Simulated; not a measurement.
# Bands by layer and vacuum level of bilayer T-HfS2, part 3 of 4

How far below the vacuum do the levels of bilayer T-HfS2 lie, and where along the normal do they sit? Spin–orbit coupling is left out of the bands unless a step names it.

DFT, PBEsol, plane-wave PAW, default files, scalar-relativistic.

So far, gap on the k-mesh (eV): step 2 (relaxing the atoms) 1.20; step 3 (layer-resolved bands, DOS and potential) 1.21.

### 4. Field of 0.05 V/Å

A field of 0.05 V/Å is put across the sheets, as a gate would, with the atoms held; the dipole correction keeps the images out.

input.yaml reads:

```yaml
crystal:
  lattice:
    - [3.6396641799, 0.0, 0.0]
    - [-1.81983209, 3.1520416411, 0.0]
    - [0.0, 0.0, 23.9143686843]
  atoms:
    - { symbol: S, position: [0.3333333333, 0.6666666667, 0.6762654603] }
    - { symbol: Hf, position: [0.0, 0.0, 0.6169015592] }
    - { symbol: S, position: [0.6666666667, 0.3333333333, 0.557557579] }
    - { symbol: S, position: [0.3333333333, 0.6666666667, 0.442442421] }
    - { symbol: Hf, position: [0.0, 0.0, 0.3830984408] }
    - { symbol: S, position: [0.6666666667, 0.3333333333, 0.3237345397] }
kpoints:
  mp_grid: { grid: [12, 12, 1] }
  band_path:
    path:
      - [0.3333333333333, 0.3333333333333, 0.0]
      - [0.0, 0.0, 0.0]
      - [0.5, 0.0, 0.0]
      - [0.3333333333333, 0.3333333333333, 0.0]
    npoints: 16
scf:
  occupations: { method: fermi_dirac, width: 0.02 }
  n_extra_bands: 9
hamiltonian:
  xc: pbesol
  pseudopotentials: { kind: paw }
output:
  forces: true
  write_potential: true
  volumetric_format: []
  fatbands: true
efield:
  axis: 3
  dipole_correction: true
  amplitude: 0.05
```

Command:

```bash
$ dft run input.yaml --threads 4 --pin off --max-ram 11264MiB --backend cpu --events-out ev --progress --plain --runs-dir out
```

Numbers of over 12 decimals in the logs are rounded to 6 here.

Log:

```text
[...]
Crystal: 6 atoms, lattice volume = 274.355 Å³
Basis set: ecut = 420 eV, 5275 PW (Γ), exchange–correlation on 50×50×320 points (8 copies of the dense FFT grid, shifted against one another)
Bands: 47, of which v1, the nominal top of the filled ones, is band 38 counted from 1 (37 counted from 0)
Symmetry: 6 space group operations
k-points: 19 of 144 (time reversal used)
[...]
SCF iter   1: F=—  HF=-34746.719773 eV  |F-HF|=—  |Δ(HF+E_count)|=         —  Δρ=3.54e-2  dr2=5.28e0  ethr=3.10e-3  p=0.033 e·Å  D=2.19e-2 V/Å  ΔV_dip=-0.52 eV  dr2_dipole=1.71e-4  V_vac-E_F(+/−)=7.05/6.53 eV  ⟨swp⟩=6.9  Hψ=3768  notcnv=0
efield: sawtooth ramp at fractional position 0.9500 (placed from the atoms, in the widest stretch of the axis that holds none; the zero of the levels goes with the place), width 0.1000; the density the first Hamiltonian is built on has a dipole p = 0.033 e·Å; the dipole correction subtracts the counter field D = 2.19e-2 V/Å, which shifts the + side's vacuum level by -0.52 eV against the − side's; the planar-averaged density in the ramp window peaks in size at 2.8e-8 e/Å³
[...]
SCF iter   2: F=—  HF=-34745.226981 eV  |F-HF|=—  |Δ(HF+E_count)|=    1.49e0  Δρ=1.41e-2  dr2=5.73e-1  ethr=3.10e-3  p=0.029 e·Å  D=1.94e-2 V/Å  ΔV_dip=-0.46 eV  dr2_dipole=2.47e-5  V_vac-E_F(+/−)=6.71/6.12 eV  ⟨swp⟩=3.7  Hψ=1917  notcnv=0  defer=59
[...]
SCF iter  10: F=-34745.075505 eV  HF=-34745.075505 eV  |F-HF|=2.39e-8  |Δ(HF+E_count)|=   1.75e-7  Δρ=5.25e-6  dr2=7.40e-8  ethr=1.32e-10  p=0.030 e·Å  D=1.95e-2 V/Å  ΔV_dip=-0.47 eV  dr2_dipole=1.78e-10  V_vac-E_F(+/−)=6.05/5.47 eV  ⟨swp⟩=18.3  Hψ=8236  notcnv=0
SCF 1 converged in 10 iterations: F = -34745.075505 eV  dr2 = 7.40e-8
[...]
efield: sawtooth ramp at fractional position 0.9500 (kept from the solve that this one continues, or follows in the run), width 0.1000; the density the first Hamiltonian is built on has a dipole p = 0.030 e·Å; the dipole correction subtracts the counter field D = 1.95e-2 V/Å, which shifts the + side's vacuum level by -0.47 eV against the − side's; the planar-averaged density in the ramp window peaks in size at 9.1e-8 e/Å³
SCF converged after 10 iterations
Free energy (F): -34745.075505 eV
[...]
Internal energy: -34745.075505 eV  (E = F + TS)
E sigma→0 (E₀):  -34745.075505 eV
Fermi energy:    1.661966 eV
Dipole field:    D = 0.019493 V/Å  (p = 0.029554 e·Å, saw-weighted, corrected)
Work function:   not extracted (applied field tilts the vacuum); planar V_es + V_field profile in the machine report
Levels:          The Fermi level and band energies are counted from a zero that moves with the ramp; work functions are not
[...]
--- Forces (eV/Å), atoms counted from 1 ---
  atom   1  S     -0.00000000    -0.00000000     0.06648411
  atom   2  Hf     0.00000000    -0.00000000     0.08097407
  atom   3  S      0.00000000     0.00000000    -0.01317498
  atom   4  S     -0.00000000     0.00000000    -0.00394381
  atom   5  Hf    -0.00000000     0.00000000    -0.04382858
  atom   6  S      0.00000000     0.00000000    -0.08646979
  max |Σ_I F_I| component: 4.10e-5 eV/Å
--- Band table (eV; the first three rows and the last of 19) ---
  k-point 0: bands = [... 34 lower, 0.9485, 0.9485, 1.0718, 1.0718, 2.9912, 2.9912, 3.0517, 3.0517, ... 5 higher]
  k-point 1: bands = [... 34 lower, 0.5575, 0.7302, 0.8723, 0.9641, 3.0242, 3.0962, 3.2522, 3.3149, ... 5 higher]
  k-point 2: bands = [... 34 lower, 0.3272, 0.3852, 0.4882, 0.9718, 2.8870, 2.9596, 3.7920, 3.8416, ... 5 higher]
  k-point 18: bands = [... 34 lower, -0.9158, -0.6649, -0.6524, -0.5384, 3.6222, 3.7810, 4.5478, 4.5584, ... 5 higher]
```

It took 19 s on 4 threads of Arm Neoverse V2, shared host; peak memory 0.75 GiB.

Numbers from this step:

```yaml
free_energy: -34745.0755 eV
fermi_energy: 1.662 eV
symmetry_operations: 6
gap_on_the_k_mesh: 1.192 eV
gap_on_the_path: 1.192 eV
least_direct_gap_on_the_path: 1.868 eV
valence_top_on_path: 0 eV
dipole_of_the_cell_along_the_normal: 0.03 e*A
```

The electronic bands at the labelled points (eV, zero at the valence-band maximum; v1 is the highest filled band, c1 the lowest empty one):

```csv
point,v4,v3,v2,v1,c1,c2,c3,c4
K,-1.99,-1.74,-1.72,-1.61,2.55,2.71,3.48,3.49
halfway,-1.67,-1.58,-0.61,-0.49,2.25,2.39,2.56,2.75
Γ,-0.12,-0.12,0.00,0.00,1.92,1.92,1.98,1.98
halfway,-1.07,-0.90,-0.69,-0.29,1.57,1.64,3.22,3.29
M,-1.62,-1.25,-1.04,-0.93,1.19,1.25,3.99,3.99
halfway,-2.07,-1.76,-1.50,-1.18,1.98,2.11,3.70,3.77
K,-1.99,-1.74,-1.72,-1.61,2.55,2.71,3.48,3.49
```

Side by side:

```csv
quantity,this run,base run,difference
gap on the k-mesh (eV),1.1919,1.2068,-0.0149
```

The path shows an indirect gap of 1.19 eV (valence top at Γ, conduction bottom at M). The least direct gap is 1.87 eV.

### 5. Field of 0.1 V/Å

A field of 0.1 V/Å is put across the sheets, as a gate would, with the atoms held; the dipole correction keeps the images out.

Edit input.yaml of step 4 so:

```diff
@@ -35,2 +35,2 @@
   dipole_correction: true
-  amplitude: 0.05
+  amplitude: 0.1
```

Log:

```text
[...]
Crystal: 6 atoms, lattice volume = 274.355 Å³
Basis set: ecut = 420 eV, 5275 PW (Γ), exchange–correlation on 50×50×320 points (8 copies of the dense FFT grid, shifted against one another)
Bands: 47, of which v1, the nominal top of the filled ones, is band 38 counted from 1 (37 counted from 0)
Symmetry: 6 space group operations
k-points: 19 of 144 (time reversal used)
[...]
SCF iter   1: F=—  HF=-34746.722140 eV  |F-HF|=—  |Δ(HF+E_count)|=         —  Δρ=3.54e-2  dr2=5.28e0  ethr=3.10e-3  p=0.067 e·Å  D=4.39e-2 V/Å  ΔV_dip=-1.05 eV  dr2_dipole=6.84e-4  V_vac-E_F(+/−)=7.30/6.25 eV  ⟨swp⟩=7.0  Hψ=3783  notcnv=0
[...]
SCF iter  11: F=-34745.077723 eV  HF=-34745.077723 eV  |F-HF|=6.76e-9  |Δ(HF+E_count)|=   4.57e-8  Δρ=2.09e-6  dr2=1.60e-8  ethr=1.32e-10  p=0.059 e·Å  D=3.90e-2 V/Å  ΔV_dip=-0.93 eV  dr2_dipole=6.80e-12  V_vac-E_F(+/−)=6.33/5.17 eV  ⟨swp⟩=19.5  Hψ=7721  notcnv=0
SCF 1 converged in 11 iterations: F = -34745.077723 eV  dr2 = 1.60e-8
[...]
WARN: The input density's exchange-correlation potential varies sharply where the density is thin. Do not read a vacuum level from v_tot or v_xc, or from such a field of the output density. On a cell that repeats whose density bears no net charge and no dipole along the vacuum's axis use v_es (v_loc + v_h of the components); under efield.dipole_correction with no amplitude use v_es + v_field, which holds any external [...]
SCF converged after 11 iterations
Free energy (F): -34745.077723 eV
[...]
Internal energy: -34745.077723 eV  (E = F + TS)
E sigma→0 (E₀):  -34745.077723 eV
Fermi energy:    1.658153 eV
Dipole field:    D = 0.039014 V/Å  (p = 0.059152 e·Å, saw-weighted, corrected)
Work function:   not extracted (applied field tilts the vacuum); planar V_es + V_field profile in the machine report
[...]
--- Forces (eV/Å), atoms counted from 1 ---
  atom   1  S      0.00000000    -0.00000000     0.05670021
  atom   2  Hf     0.00000000    -0.00000000     0.09960365
  atom   3  S     -0.00000000     0.00000000    -0.02200207
  atom   4  S      0.00000000     0.00000000    -0.01232780
  atom   5  Hf     0.00000000    -0.00000000    -0.02532186
  atom   6  S      0.00000000     0.00000000    -0.09667003
  max |Σ_I F_I| component: 1.79e-5 eV/Å
--- Band table (eV; the first three rows and the last of 19) ---
  k-point 0: bands = [... 34 lower, 0.9364, 0.9364, 1.0837, 1.0837, 2.9714, 2.9714, 3.0714, 3.0714, ... 5 higher]
  k-point 1: bands = [... 34 lower, 0.5668, 0.7195, 0.8829, 0.9657, 3.0064, 3.1139, 3.2328, 3.3343, ... 5 higher]
  k-point 2: bands = [... 34 lower, 0.3176, 0.3829, 0.4977, 0.9743, 2.8692, 2.9772, 3.7698, 3.8638, ... 5 higher]
  k-point 18: bands = [... 34 lower, -0.9136, -0.6656, -0.6406, -0.5347, 3.6127, 3.7905, 4.5363, 4.5560, ... 5 higher]
```

The job ended after 19 s (4 threads; peak memory 0.76 GiB; 74 s of CPU time).

This step gave:

```
free energy                         : -34745.0777 eV
Fermi energy                        : 1.658 eV
gap on the k-mesh                   : 1.160 eV
gap on the path                     : 1.160 eV
least direct gap on the path        : 1.845 eV
dipole of the cell along the normal : 0.059 e*A
```

The electronic bands at the labelled points (eV, zero at the valence-band maximum; v1 is the highest filled band, c1 the lowest empty one):

```csv
point,v4,v3,v2,v1,c1,c2,c3,c4
K,-2.00,-1.75,-1.72,-1.62,2.53,2.71,3.45,3.47
halfway,-1.69,-1.58,-0.63,-0.49,2.23,2.39,2.54,2.75
Γ,-0.15,-0.15,0.00,0.00,1.89,1.89,1.99,1.99
halfway,-1.09,-0.90,-0.71,-0.30,1.54,1.64,3.19,3.30
M,-1.63,-1.27,-1.05,-0.94,1.16,1.26,3.96,3.96
halfway,-2.08,-1.77,-1.52,-1.18,1.95,2.11,3.67,3.78
K,-2.00,-1.75,-1.72,-1.62,2.53,2.71,3.45,3.47
```

Side by side:

```csv
quantity,this run,base run,difference
gap on the k-mesh (eV),1.1602,1.2068,-0.0466
```

One result that differs is the gap on the k-mesh, 1.16 eV against 1.21 eV.

### 6. Field of 0.2 V/Å

A field of 0.2 V/Å is put across the sheets, as a gate would, with the atoms held; the dipole correction keeps the images out.

Edit input.yaml of step 5 so:

```diff
@@ -35,2 +35,2 @@
   dipole_correction: true
-  amplitude: 0.1
+  amplitude: 0.2
```

Log:

```text
[...]
Crystal: 6 atoms, lattice volume = 274.355 Å³
Basis set: ecut = 420 eV, 5275 PW (Γ), exchange–correlation on 50×50×320 points (8 copies of the dense FFT grid, shifted against one another)
Bands: 47, of which v1, the nominal top of the filled ones, is band 38 counted from 1 (37 counted from 0)
Symmetry: 6 space group operations
k-points: 19 of 144 (time reversal used)
[...]
SCF iter   1: F=—  HF=-34746.731532 eV  |F-HF|=—  |Δ(HF+E_count)|=         —  Δρ=3.54e-2  dr2=5.28e0  ethr=3.10e-3  p=0.133 e·Å  D=8.77e-2 V/Å  ΔV_dip=-2.10 eV  dr2_dipole=2.74e-3  V_vac-E_F(+/−)=7.79/5.70 eV  ⟨swp⟩=6.9  Hψ=3767  notcnv=0
[...]
SCF iter  11: F=-34745.086596 eV  HF=-34745.086596 eV  |F-HF|=1.35e-8  |Δ(HF+E_count)|=   8.06e-8  Δρ=2.27e-6  dr2=2.40e-8  ethr=1.32e-10  p=0.118 e·Å  D=7.80e-2 V/Å  ΔV_dip=-1.87 eV  dr2_dipole=5.87e-11  V_vac-E_F(+/−)=6.88/4.57 eV  ⟨swp⟩=19.6  Hψ=7864  notcnv=0
SCF 1 converged in 11 iterations: F = -34745.086596 eV  dr2 = 2.40e-8
[...]
SCF converged after 11 iterations
Free energy (F): -34745.086596 eV
[...]
Internal energy: -34745.086596 eV  (E = F + TS)
E sigma→0 (E₀):  -34745.086596 eV
Fermi energy:    1.652805 eV
Dipole field:    D = 0.078043 V/Å  (p = 0.118328 e·Å, saw-weighted, corrected)
Work function:   not extracted (applied field tilts the vacuum); planar V_es + V_field profile in the machine report
[...]
--- Forces (eV/Å), atoms counted from 1 ---
  atom   1  S      0.00000000     0.00000000     0.03749500
  atom   2  Hf     0.00000000     0.00000000     0.13696300
  atom   3  S      0.00000000     0.00000000    -0.03992957
  atom   4  S      0.00000000     0.00000000    -0.02865687
  atom   5  Hf     0.00000000     0.00000000     0.01155530
  atom   6  S      0.00000000     0.00000000    -0.11743035
  max |Σ_I F_I| component: 3.51e-6 eV/Å
--- Band table (eV; the first three rows and the last of 19) ---
  k-point 0: bands = [... 34 lower, 0.9000, 0.9000, 1.1184, 1.1184, 2.9267, 2.9267, 3.1146, 3.1146, ... 5 higher]
  k-point 1: bands = [... 34 lower, 0.5962, 0.6856, 0.9150, 0.9715, 2.9632, 3.1555, 3.1883, 3.3771, ... 5 higher]
  k-point 2: bands = [... 34 lower, 0.2860, 0.3730, 0.5276, 0.9836, 2.8260, 3.0188, 3.7235, 3.9085, ... 5 higher]
  k-point 18: bands = [... 34 lower, -0.9192, -0.6587, -0.6081, -0.5209, 3.5814, 3.8201, 4.5054, 4.5362, ... 5 higher]
```

Elapsed: 19 s, on 4 threads; peak memory 0.76 GiB.

This step gave:

```
free energy                         : -34745.0866 eV
Fermi energy                        : 1.653 eV
gap on the k-mesh                   : 1.081 eV
gap on the path                     : 1.081 eV
least direct gap on the path        : 1.786 eV
dipole of the cell along the normal : 0.118 e*A
```

The electronic bands at the labelled points (eV, zero at the valence-band maximum; v1 is the highest filled band, c1 the lowest empty one):

```csv
point,v4,v3,v2,v1,c1,c2,c3,c4
K,-2.04,-1.78,-1.73,-1.64,2.46,2.70,3.39,3.42
halfway,-1.76,-1.58,-0.70,-0.49,2.16,2.38,2.49,2.74
Γ,-0.22,-0.22,0.00,0.00,1.81,1.81,2.00,2.00
halfway,-1.16,-0.91,-0.76,-0.32,1.46,1.65,3.12,3.31
M,-1.67,-1.33,-1.06,-0.96,1.08,1.27,3.88,3.88
halfway,-2.13,-1.79,-1.56,-1.20,1.88,2.11,3.59,3.72
K,-2.04,-1.78,-1.73,-1.64,2.46,2.70,3.39,3.42
```

Side by side:

```csv
quantity,this run,base run,difference
gap on the k-mesh (eV),1.0809,1.2068,-0.126
```

The two runs differ clearly in the gap on the k-mesh: 1.08 eV against 1.21 eV.

### 7. Field of 0.3 V/Å

A field of 0.3 V/Å is put across the sheets, as a gate would, with the atoms held; the dipole correction keeps the images out.

Edit input.yaml of step 6 so:

```diff
@@ -35,2 +35,2 @@
   dipole_correction: true
-  amplitude: 0.2
+  amplitude: 0.3
```

Log:

```text
[...]
Crystal: 6 atoms, lattice volume = 274.355 Å³
Basis set: ecut = 420 eV, 5275 PW (Γ), exchange–correlation on 50×50×320 points (8 copies of the dense FFT grid, shifted against one another)
Bands: 47, of which v1, the nominal top of the filled ones, is band 38 counted from 1 (37 counted from 0)
Symmetry: 6 space group operations
k-points: 19 of 144 (time reversal used)
[...]
SCF iter   1: F=—  HF=-34746.747253 eV  |F-HF|=—  |Δ(HF+E_count)|=         —  Δρ=3.54e-2  dr2=5.29e0  ethr=3.10e-3  p=0.200 e·Å  D=1.32e-1 V/Å  ΔV_dip=-3.15 eV  dr2_dipole=6.16e-3  V_vac-E_F(+/−)=8.28/5.15 eV  ⟨swp⟩=6.9  Hψ=3771  notcnv=0
[...]
SCF iter  11: F=-34745.101387 eV  HF=-34745.101387 eV  |F-HF|=3.60e-8  |Δ(HF+E_count)|=   7.90e-8  Δρ=2.60e-6  dr2=4.13e-8  ethr=1.32e-10  p=0.178 e·Å  D=1.17e-1 V/Å  ΔV_dip=-2.80 eV  dr2_dipole=1.38e-10  V_vac-E_F(+/−)=7.44/3.96 eV  ⟨swp⟩=20.1  Hψ=8012  notcnv=0
SCF 1 converged in 11 iterations: F = -34745.101387 eV  dr2 = 4.13e-8
[...]
SCF converged after 11 iterations
Free energy (F): -34745.101387 eV
[...]
Internal energy: -34745.101387 eV  (E = F + TS)
E sigma→0 (E₀):  -34745.101387 eV
Fermi energy:    1.649531 eV
Dipole field:    D = 0.117097 V/Å  (p = 0.177540 e·Å, saw-weighted, corrected)
Work function:   not extracted (applied field tilts the vacuum); planar V_es + V_field profile in the machine report
[...]
--- Forces (eV/Å), atoms counted from 1 ---
  atom   1  S      0.00000000     0.00000000     0.01881733
  atom   2  Hf     0.00000000     0.00000000     0.17442623
  atom   3  S      0.00000000     0.00000000    -0.05834462
  atom   4  S     -0.00000000    -0.00000000    -0.04439256
  atom   5  Hf     0.00000000     0.00000000     0.04818108
  atom   6  S      0.00000000    -0.00000000    -0.13869214
  max |Σ_I F_I| component: 4.69e-6 eV/Å
--- Band table (eV; the first three rows and the last of 19) ---
  k-point 0: bands = [... 34 lower, 0.8570, 0.8834, 1.1584, 1.1584, 2.8803, 2.8803, 3.1582, 3.1582, ... 5 higher]
  k-point 1: bands = [... 34 lower, 0.6325, 0.6442, 0.9535, 0.9810, 2.9173, 3.1420, 3.1986, 3.4208, ... 5 higher]
  k-point 2: bands = [... 34 lower, 0.2463, 0.3575, 0.5645, 0.9981, 2.7801, 3.0618, 3.6765, 3.9527, ... 5 higher]
  k-point 18: bands = [... 34 lower, -0.9339, -0.6440, -0.5672, -0.4998, 3.5420, 3.8568, 4.4684, 4.5029, ... 5 higher]
```

It took 20 s on 4 threads; peak memory 0.76 GiB.

This step gave:

| Property | Result |
| --- | --- |
| free energy | -34745.1014 eV |
| Fermi energy | 1.650 eV |
| gap on the k-mesh | 0.9946 eV |
| gap on the path | 0.9946 eV |
| least direct gap on the path | 1.718 eV |
| dipole of the cell along the normal | 0.178 e*A |

(Continued in part 4 of 4.)

[Logs are printed without paths, hosts, clocks, repeated set-up lines and the standing remarks that a program may print on its own settings, such as how far it seeks lower states.]

[Hosts, paths, dates, database ids (printed as entryN), source tags and the programs' standing remarks are cut or masked in the printed files.]

[Maps of the electrostatic potential energy from the program leave out the sawtooth potential of an applied field or a dipole correction, so their vacuum need not be flat; work functions include it.]
